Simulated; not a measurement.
# Bands by layer and vacuum level of the (211) face of bcc Ba (8-atom slab)

Wanted: the bands by layer, the work function or ionisation potential, and valence spectra of the (211) face of bcc Ba (8-atom slab). Spin–orbit coupling is left out of the bands unless a step names it.

Calculated with an electronic-structure code; DFT, PBEsol, plane-wave PAW, default files, scalar-relativistic.

Report form: the programs' logs are mostly left out.

### Step 1. The starting structure

The cell holds 8 atoms: 8 Ba. Cell: a = 8.313 Å, b = 11.209 Å, c = 30.326 Å, α = 90.0°, β = 90.0°, γ = 160.7°. It derives from Ba. How the cell was made: stoichiometric; both faces alike. Regions: L1, 1 atom (1 Ba); L2, 1 atom (1 Ba); L3, 1 atom (1 Ba); mid, 2 atoms (2 Ba); rest, 3 atoms (3 Ba). Vacuum lies along c.

### Step 2. Relaxation

The cut or typed positions aren't at rest, and spectra shift with geometry, so the relaxation comes first. 2 atoms are held to stand for the bulk.

Input file input.yaml:

```yaml
crystal:
  lattice:
    - [8.313120037, 0.0, 0.0]
    - [-10.5803345926, 3.7023458657, 0.0]
    - [0.0, 0.0, 30.3258407607]
  atoms:
    - { symbol: Ba, position: [0.083333333, 0.083333333, 0.736198575] }
    - { symbol: Ba, position: [0.75, 0.25, 0.668713268] }
    - { symbol: Ba, position: [0.416666667, 0.416666667, 0.601227961] }
    - { symbol: Ba, position: [0.083333333, 0.583333333, 0.533742654] }
    - { symbol: Ba, position: [0.75, 0.75, 0.466257346] }
    - { symbol: Ba, position: [0.416666667, 0.916666667, 0.398772039] }
    - { symbol: Ba, position: [0.083333333, 0.083333333, 0.331286732] }
    - { symbol: Ba, position: [0.75, 0.25, 0.263801425] }
kpoints:
  mp_grid: { grid: [12, 12, 1] }
scf:
  occupations: { method: fermi_dirac, width: 0.05 }
  n_extra_bands: 8
hamiltonian:
  xc: pbesol
  pseudopotentials: { kind: paw }
output:
  forces: true
  write_potential: true
  volumetric_format: []
relax:
  f_tol: 0.03
  max_steps: 45
  constraints: [{ sites: [3, 4] }]
```

The run is started by

```
$ dft run input.yaml --threads 4 --pin off --max-ram 10240MiB --backend cpu --events-out ev --progress --plain --runs-dir out
```

The job ended after 2.2 min (4 threads of Intel Xeon 6975P-C (Granite Rapids), shared host; peak memory 2.6 GiB; 8.4 min of CPU time).

Relaxation path:

```tsv
step	energy less that of the first step (eV)	largest force component (eV/Å)
1	0.0000	0.1430
2	-0.0502	0.1094
3	-0.1128	0.0389
4	-0.1230	0.0453
5	-0.1188	0.0646
6	-0.1268	0.0057
```

Relaxation step 5 was tried and not accepted.

The run keeps the 4 symmetry operations that it works with, so distortions that break them were not tested.

The atoms that moved most (Å):

```tsv
atom	dx	dy	dz	length
Ba1	-0.005	0.009	-0.436	0.436
Ba8	0.005	-0.009	0.436	0.436
Ba7	-0.195	0.319	0.189	0.419
Ba2	0.195	-0.319	-0.189	0.419
Ba6	0.021	-0.034	0.164	0.169
Ba3	-0.021	0.034	-0.164	0.169
```

This step gave:

| Property | Result |
| --- | --- |
| free energy | -46899.2852 eV |
| energy at zero smearing | -46899.2377 eV |
| smearing term TS | 0.09495 eV |
| Fermi energy | 2.064 eV |
| symmetry operations | 4 |
| work function, upper face | 2.393 eV |
| work function, lower face | 2.393 eV |

The relaxation ends 16 meV an atom lower, with a largest force component of 0.0057 eV/Å on the free atoms.

### Step 3. Bands by layer

This is the main run. States are solved along the surface zone's path and weighed by where they lie along the normal, since photoemission sees the top layers.

Input file input.yaml:

```yaml
crystal:
  lattice:
    - [8.313120037, 0.0, 0.0]
    - [-10.5803345926, 3.7023458657, 0.0]
    - [0.0, 0.0, 30.3258407607]
  atoms:
    - { symbol: Ba, position: [0.085743949, 0.085743949, 0.7218139325] }
    - { symbol: Ba, position: [0.6638222182, 0.1638222182, 0.6624748101] }
    - { symbol: Ba, position: [0.4257498814, 0.4257498814, 0.5958176778] }
    - { symbol: Ba, position: [0.0833333332, 0.5833333332, 0.533742654] }
    - { symbol: Ba, position: [0.7500000002, 0.7500000002, 0.466257346] }
    - { symbol: Ba, position: [0.4075834519, 0.9075834519, 0.4041823222] }
    - { symbol: Ba, position: [0.1695111151, 0.1695111151, 0.3375251899] }
    - { symbol: Ba, position: [0.7475893843, 0.2475893843, 0.2781860675] }
kpoints:
  mp_grid: { grid: [14, 14, 1] }
scf:
  occupations: { method: fermi_dirac, width: 0.05 }
  n_extra_bands: 27
hamiltonian:
  xc: pbesol
  pseudopotentials: { kind: paw }
output:
  forces: true
  write_potential: true
  volumetric_format: []
  efg: { contact_densities: true }
  dos:
    projected: true
    de: 0.05
    e_range: [-30, 12]
    method: { smearing: { sigma: 0.15, scheme: gaussian } }
  eigenstates:
    kpoints:
      - [0.5, 0.0, 0.0]
      - [0.45833333, 0.0, 0.0]
      - [0.41666667, 0.0, 0.0]
      - [0.375, 0.0, 0.0]
      - [0.33333333, 0.0, 0.0]
      - [0.29166667, 0.0, 0.0]
      # [... 40 more points ...]
      - [0.25, -0.25, 0.0]
      - [0.375, -0.375, 0.0]
    e_range: [-8.0, 4.0]
    unfold:
      supercell_matrix: [[1, 0, 0], [0, 1, 0], [0, 0, 1]]
      layers:
        axis: 3
        edges: [0.146286, 0.370853, 0.407332, 0.592668, 0.629146, 0.853714]
```

Run time: 66 s. Hardware: 4 threads; peak memory 3.9 GiB.

Numbers from this step:

```yaml
free_energy: -46899.2846 eV
energy_at_zero_smearing: -46899.2367 eV
smearing_term_ts: 0.09572 eV
fermi_energy: 2.063 eV
zero_of_energy: Fermi level
share_of_occupied_states_in_no_projected_shell: 0.0613 of the occupied states in the window
dos_at_the_fermi_level: 11.91 states/eV/cell
work_function_upper_face: 2.394 eV
work_function_lower_face: 2.394 eV
```

A(k,E), total over k along the path and E. Zero: Fermi level.

Ten even steps from '_' (0.0 eV⁻¹) to '@' (16.7 eV⁻¹), each cell a mean:
```
++======--==++++++++======--====================--++++++++==
__::--------==++++====--====__::====::..::==----==--====::__
::::--==++**++++++**++====**##****==::::--======++**++++**##
****##@@@@%%%%##%%##########@@@@##**##******%%%%####%%%%@@@@
**++++**++====++++******++==--==++####**++++******++==++----
****++--....::::::--==++++==....--++++++++++==----::::::....
++==----==--::::::::::--==--__----::::==**++==------::::::..
..::::----::..........::..::==--......::....::::......::::==
________..............______--........__________..........--
__________....____..________........______________..____....
____________......__________________________________......__
____________________________________________________________
____________________________________________________________
____________________________________________________________
____________________________________________________________
____________________________________________________________
____________________________________________________________
____________________________________________________________
____________________________________________________________
____________________________________________________________
____________________________________________________________
____________________________________________________________
```
Columns: k along the path (Å⁻¹) from 0 to 4.40 (not evenly spaced); rows upwards: E (eV) from -7.7 to 2.44.

A(k,E), top over k along the path and E. Zero: Fermi level.

Values in eV⁻¹, 12 rows by 16 columns, each cell a mean:
```
2.04 1.90 1.75 2.14 2.28 2.07 2.19 1.85 1.91 2.35 2.13 2.45 1.84 2.04 2.25 1.62
1.83 2.77 3.39 3.22 3.04 2.82 2.84 3.31 3.35 1.94 1.92 2.54 3.03 3.24 3.08 3.53
2.81 2.77 2.33 2.07 2.24 2.83 2.57 2.06 2.26 3.28 2.79 2.60 2.72 2.28 2.08 1.94
2.10 1.70 1.51 1.26 1.24 1.32 1.86 1.14 1.21 1.23 1.92 1.96 1.68 1.36 1.23 0.81
0.21 0.42 0.74 0.59 0.54 0.65 0.26 1.14 0.87 0.68 0.30 0.17 0.44 0.63 0.59 1.27
0.04 0.04 0.15 0.56 0.57 0.19 0.04 0.13 0.29 0.13 0.04 0.04 0.05 0.40 0.57 0.37
0.02 0.02 0.02 0.08 0.08 0.02 0.02 0.03 0.03 0.02 0.02 0.02 0.02 0.03 0.11 0.04
0.01 0.01 0.01 0.02 0.02 0.01 0.01 0.01 0.01 0.01 0.01 0.01 0.01 0.01 0.02 0.02
0.01 0.01 0.01 0.01 0.01 0.01 0.01 0.01 0.01 0.01 0.01 0.01 0.01 0.01 0.01 0.01
0.01 0.01 0.01 0.01 0.01 0.01 0.01 0.01 0.01 0.01 0.01 0.01 0.01 0.01 0.01 0.01
0.00 0.00 0.00 0.01 0.01 0.00 0.00 0.00 0.01 0.00 0.00 0.00 0.00 0.00 0.01 0.01
0.00 0.00 0.00 0.00 0.00 0.00 0.00 0.00 0.00 0.00 0.00 0.00 0.00 0.00 0.00 0.00
```
Columns: k along the path (Å⁻¹) from 0 to 4.40 (not evenly spaced); rows upwards: E (eV) from -7.7 to 2.44.

A(k,E), middle over k along the path and E. Zero: Fermi level.

Values in eV⁻¹, 12 rows by 16 columns, each cell a mean:
```
0.94 1.53 1.74 2.04 2.26 2.01 1.56 1.05 1.74 1.75 1.15 1.71 1.66 2.06 2.11 1.03
2.43 2.65 3.51 3.44 3.20 3.10 2.57 3.94 3.89 2.64 2.44 2.51 2.73 3.48 3.26 4.38
2.86 3.37 2.66 2.43 2.75 3.16 3.56 2.30 2.33 3.42 2.97 3.29 3.56 2.63 2.48 1.76
3.21 2.35 1.96 1.63 1.56 1.95 2.52 1.59 1.70 1.88 2.90 2.93 2.18 1.91 1.53 1.17
0.42 0.80 1.04 0.73 0.65 0.72 0.52 1.39 0.90 0.77 0.56 0.34 0.74 0.68 0.75 1.58
0.05 0.06 0.28 0.61 0.61 0.34 0.05 0.25 0.59 0.30 0.05 0.05 0.07 0.58 0.56 0.53
0.02 0.03 0.03 0.16 0.17 0.03 0.02 0.03 0.04 0.03 0.02 0.02 0.03 0.05 0.24 0.05
0.01 0.01 0.02 0.02 0.02 0.02 0.01 0.02 0.02 0.02 0.01 0.01 0.02 0.02 0.02 0.02
0.01 0.01 0.01 0.01 0.01 0.01 0.01 0.01 0.01 0.01 0.01 0.01 0.01 0.01 0.01 0.01
0.01 0.01 0.01 0.01 0.01 0.01 0.01 0.01 0.01 0.01 0.01 0.01 0.01 0.01 0.01 0.01
0.01 0.01 0.01 0.01 0.01 0.01 0.01 0.01 0.01 0.01 0.01 0.01 0.01 0.01 0.01 0.01
0.00 0.00 0.00 0.00 0.00 0.00 0.00 0.00 0.00 0.00 0.00 0.00 0.00 0.00 0.00 0.00
```
Columns: k along the path (Å⁻¹) from 0 to 4.40 (not evenly spaced); rows upwards: E (eV) from -7.7 to 2.44.

Peaks of A(k,E) at the labelled points: for each region the eleven nearest the zero at most, each over 6 % of that point's highest, and the highest may be left out; weight and spread sum the levels within three half widths or 0.3 eV, so near peaks share levels. Peaks of the spectral function, the first 40 of 153 rows:

```tsv
point	weight on	E (eV)	A (1/eV)	weight near the peak	rms spread of levels (eV)
(½,0)	total	-0.84	5.739	2	0.088
(½,0)	total	-0.44	12.76	7	0.159
(½,0)	total	-0.28	12.87	8	0.168
(½,0)	total	-0.08	12.4	6	0.155
(½,0)	total	0.3	16.12	6	0.111
(½,0)	total	0.88	15.28	6	0.12
(½,0)	total	1.1	9.701	5	0.11
(½,0)	total	1.4	5.204	2	0.143
(½,0)	total	2.34	13.8	5	0.092
(½,0)	top	-0.66	1.826	0.913	0.147
(½,0)	top	-0.44	2.331	1.522	0.174
(½,0)	top	-0.28	3.27	2.025	0.162
(½,0)	top	-0.06	4.275	1.81	0.142
(½,0)	top	0.3	5.928	1.85	0.077
(½,0)	top	0.88	3.686	1.396	0.115
(½,0)	top	1.08	2.374	1.396	0.115
(½,0)	top	1.42	1.539	0.501	0.139
(½,0)	top	2.34	5.498	1.954	0.087
(½,0)	middle	-0.84	2.642	0.803	0.085
(½,0)	middle	-0.44	5.777	2.717	0.143
(½,0)	middle	-0.3	4.223	2.7	0.151
(½,0)	middle	0.16	2.991	1.36	0.157
(½,0)	middle	0.38	3.131	1.854	0.149
(½,0)	middle	0.52	4.124	1.75	0.165
(½,0)	middle	0.88	5.595	2.256	0.124
(½,0)	middle	1.1	3.654	1.875	0.113
(½,0)	middle	1.4	1.458	0.73	0.137
(½,0)	middle	2.14	1.24	0.591	0.113
(½,0)	middle	2.38	1.462	0.591	0.113
Γ	total	-1.66	4.293	1	0
Γ	total	-0.98	4.867	2	0.109
Γ	total	-0.78	5.172	3	0.194
Γ	total	-0.52	5.299	3	0.21
Γ	total	-0.22	7.193	3	0.145
Γ	total	0.38	11.45	5	0.107
Γ	total	0.64	13.33	9	0.183
Γ	total	0.82	14.81	8	0.144
Γ	total	0.9	14.3	9	0.179
Γ	total	1.16	11.63	7	0.174
Γ	total	1.34	9.601	5	0.17
```

The DOS has structure finer than the step of the table below, so its rows give means over 1 eV, whole bins alone (the curve runs from -30.0 to 2.23 eV). Peaks (eV: height): total -28.8: 34.1, -14.6: 36.1, -13.9: 64.4, 0.8: 30.6; Ba 5d* 0.8: 29.4; Ba 6s -0.8: 7.91; Ba 6p -0.9: 0.190; Ba 5p -14.6: 35.9, -13.9: 64.0.

* holds the states left over by the projection beside any projected weight of its own. DOS against E, zero at the Fermi level; means over each step; values in states/eV/cell:

```tsv
E (eV)	total	Ba 5d*	Ba 6s	Ba 6p	Ba 5p	Ba 5s
-29	14.8	0	0.193	0	0.00121	14.6
-28	0.497	0	0.00765	0	0	0.489
-27	0	0	0	0	0	0
-26	0	0	0	0	0	0
-25	0	0	0	0	0	0
-24	0	0	0	0	0	0
-23	0	0	0	0	0	0
-22	0	0	0	0	0	0
-21	0	0	0	0	0	0
-20	0	0	0	0	0	0
-19	0	0	0	0	0	0
-18	0	0	0	0	0	0
-17	0	0	0	0	0	0
-16	0	0	0	0	0	0
-15	7.55	0	0.0458	0	7.50	0
-14	40.0	0	0.264	0	39.8	0
-13	0.411	0	7.6e-4	0	0.410	0
-12	0	0	0	0	0	0
-11	0	0	0	0	0	0
-10	0	0	0	0	0	0
-9	0	0	0	0	0	0
-8	0	0	0	0	0	0
-7	0	0	0	0	0	0
-6	0	0	0	0	0	0
-5	0	0	0	0	0	0
-4	0	0	0	0	0	0
-3	0.128	5.4e-4	0.126	0.00117	0	0
-2	1.94	0.0353	1.85	0.0508	0	0
-1	7.21	1.32	5.74	0.153	0	0
0	14.8	10.8	3.98	0.0614	0	0
1	23.6	22.7	0.846	0.0261	0	0
```

Sums over each group's atoms; a table of it gives point samples, which can step over narrow peaks. DOS of the group against E, zero at the Fermi level; 7 of 20 lines; values in states/eV:

```tsv
E (eV)	other layers: Ba 6s	middle: Ba 6s	layer 1: Ba 6s	layer 2: Ba 6s	layer 3: Ba 6s	other layers: Ba 6p	middle: Ba 6p
-16	0	0	0	0	0	0	0
-14	0.145	0.168	0.0323	0.0404	0.0720	0	0
-12	0	0	0	0	0	0	0
-10	0	0	0	0	0	0	0
-8	0	0	0	0	0	0	0
-6	0	0	0	0	0	0	0
-4	0	0	0	0	0	0	0
-2	0.714	0.372	0.207	0.262	0.245	0.0156	0.0157
0	1.42	0.812	0.590	0.345	0.483	0.0178	0.0103
2	0.240	0.0970	0.120	0.0525	0.0674	0.00270	0.00164
```

Simulated valence spectra by photon energy, shown to 13 eV, since a deeper line would dwarf them at some energies; the 100 % can be that line's tail at the edge; this run's widths, added to any smearing of the DOS itself: Gaussian 0.6 eV, Lorentzian 0.2 eV plus 0.05 an eV of depth. The intensity by binding energy, zero at the Fermi level; values in % of the maximum within 13 eV:

```tsv
binding energy (eV)	21.2 eV	40.8 eV	1486.7 eV	5950 eV	9251.7 eV
-1.0	2.75	2.25	1.40	1.17	1.26
-0.5	13.2	8.61	4.20	2.76	2.90
0.0	74.2	45.8	20.8	12.5	13.1
0.5	87.6	55.7	28.6	20.8	23.4
1.0	32.8	23.3	16.0	15.5	18.6
1.5	9.00	8.19	7.78	9.09	11.2
2.0	3.14	3.92	4.49	5.58	6.90
2.5	1.41	2.31	2.64	3.19	3.84
3.0	0.737	1.61	1.61	1.77	2.01
3.5	0.470	1.44	1.37	1.44	1.55
4.0	0.337	1.45	1.38	1.44	1.52
4.5	0.255	1.52	1.46	1.51	1.59
5.0	0.200	1.63	1.57	1.63	1.70
5.5	0.162	1.78	1.72	1.78	1.85
6.0	0.133	1.97	1.91	1.96	2.04
6.5	0.112	2.21	2.14	2.20	2.27
7.0	0.0954	2.51	2.42	2.48	2.56
7.5	0.0822	2.88	2.78	2.84	2.92
8.0	0.0716	3.36	3.23	3.29	3.37
8.5	0.0629	3.97	3.80	3.87	3.95
9.0	0.0558	4.76	4.56	4.63	4.71
9.5	0.0497	5.84	5.58	5.65	5.73
10.0	0.0446	7.34	7.00	7.07	7.16
10.5	0.0403	9.52	9.07	9.14	9.23
11.0	0.0366	12.9	12.3	12.3	12.4
11.5	-	18.4	17.6	17.7	17.7
12.0	-	28.5	27.5	27.6	27.6
12.5	-	50.5	49.5	49.5	49.6
```

Maxima picked by a test of local sharpness, so broad peaks and shoulders can be missing; peaks within 0.45 eV of a curve's cut are left out. Valence peaks, by row:

```tsv
photon energy (eV)	binding energy (eV)	height (% of the maximum within 13 eV)	main shell	its share (%)
21.2	0.3	100	Ba 5d*	98.57
40.8	28.95	6.848	Ba 5s	90.72
40.8	14.1	398.4	Ba 5p	99.96
40.8	0.3	62.34	Ba 5d*	91.88
1487	28.85	97	Ba 5s	99.35
1487	14	369.8	Ba 5p	99.83
1487	0.35	30.06	Ba 5d*	66.98
5950	28.85	143.1	Ba 5s	99.52
5950	14	368.5	Ba 5p	99.76
5950	0.5	20.92	Ba 6s	70.77
9252	28.85	185.9	Ba 5s	99.6
9252	14	368.1	Ba 5p	99.68
9252	0.55	23.52	Ba 6s	82.93
```

The planar mean, electrostatic potential oscillates, so the rows of the table below give means over windows of 1.97 Å about each position, cut where the curve ends. Its maxima inside the range that stand out by 2 % of the span (Å: eV): 9.4: -3.08, 11.2: -1.55, 13.2: -2.39, 15.2: -1.51, 17.1: -2.39, 19.1: -1.55, 20.9: -3.08. Its minima: 8.6: -4.35, 10.1: -3.99, 12.4: -3.91, 14.0: -3.93, 16.3: -3.93, 18.0: -3.91, 20.2: -3.99, 21.8: -4.35.

From the Fermi level. The planar mean, electrostatic potential by z; means over each step:

```tsv
z (Å)	planar mean, electrostatic potential (eV)
0.98	2.39
2.96	2.39
4.93	2.34
6.90	0.886
8.87	-3.64
10.84	-2.86
12.80	-3.22
14.78	-2.82
16.75	-3.23
18.71	-2.83
20.69	-3.63
22.66	-1.41
24.62	2.19
26.60	2.39
28.57	2.39
```

Table of broadened DOS, unweighted empty DOS by E, zero at the Fermi level; read off at these points:

E (eV), broadened DOS, unweighted empty DOS (states/eV/cell) and a bar:
```
    -0.93        0.0 
    -0.82        0.0 
    -0.72        0.0 
    -0.53        0.3 
    -0.42        0.7 #
    -0.33        1.5 ##
    -0.23        2.7 ###
    -0.03        7.0 ########
     0.07        9.8 ###########
     0.17       12.7 ###############
     0.28       15.5 ##################
     0.47       20.6 ########################
     0.57       22.8 ##########################
     0.68       24.5 ############################
     0.78       25.7 ##############################
     0.88       26.0 ##############################
     0.97       25.4 #############################
     1.07       23.9 ############################
     1.18       21.7 #########################
     1.27       19.1 ######################
     1.48       14.4 #################
     1.57       12.8 ###############
     1.68       11.9 ##############
```

Recipe: projected DOS times atomic cross section and asymmetry factor (linear light, 10° from the polarisation), occupied states only, Fermi edge at 300 K, a Lorentzian width of 0.2 eV growing by 0.05 eV per eV of binding energy, and a resolution of 0.6 eV. Each atom is damped by exp[−depth/(λ cos θ)], θ = 0° from the normal, λ from the universal curve. Curves are cut 10 eV under the photon energy, above any shell that the free atom's threshold puts out of reach, or at the lower edge of the window: 11.2 eV at 21.2 eV, 30 eV at 40.8 eV, 30 eV at 1486.7 eV, 30 eV at 5950 eV and 30 eV at 9251.7 eV. A star in tables and legends marks shells that hold the states left over by the projection (6.1 % of the filled ones), a stand-in for orbitals that the files don't project on. Matrix elements of the solid and inelastic losses aren't modelled, nor non-dipole terms, which matter above 3 keV.

How the area divides among the shells (%):

```tsv
shell	21.2 eV	40.8 eV	1486.7 eV	5950 eV	9251.7 eV
Ba 5s	0.0	1.5	21.8	29.5	35.1
Ba 6s	2.4	1.0	1.8	2.5	2.9
Ba 5p	0.0	90.4	74.0	67.4	61.6
Ba 5d*	97.4	7.0	2.3	0.6	0.4
```

(Continued in part 2 of 2.)

[Logs are printed without paths, hosts, clocks, repeated set-up lines and the standing remarks that a program may print on its own settings, such as how far it seeks lower states.]

[Hosts, paths, dates, database ids (printed as entryN), source tags and the programs' standing remarks are cut or masked in the printed files.]

[Maps of the electrostatic potential energy from the program leave out the sawtooth potential of an applied field or a dipole correction, so their vacuum need not be flat; work functions include it.]
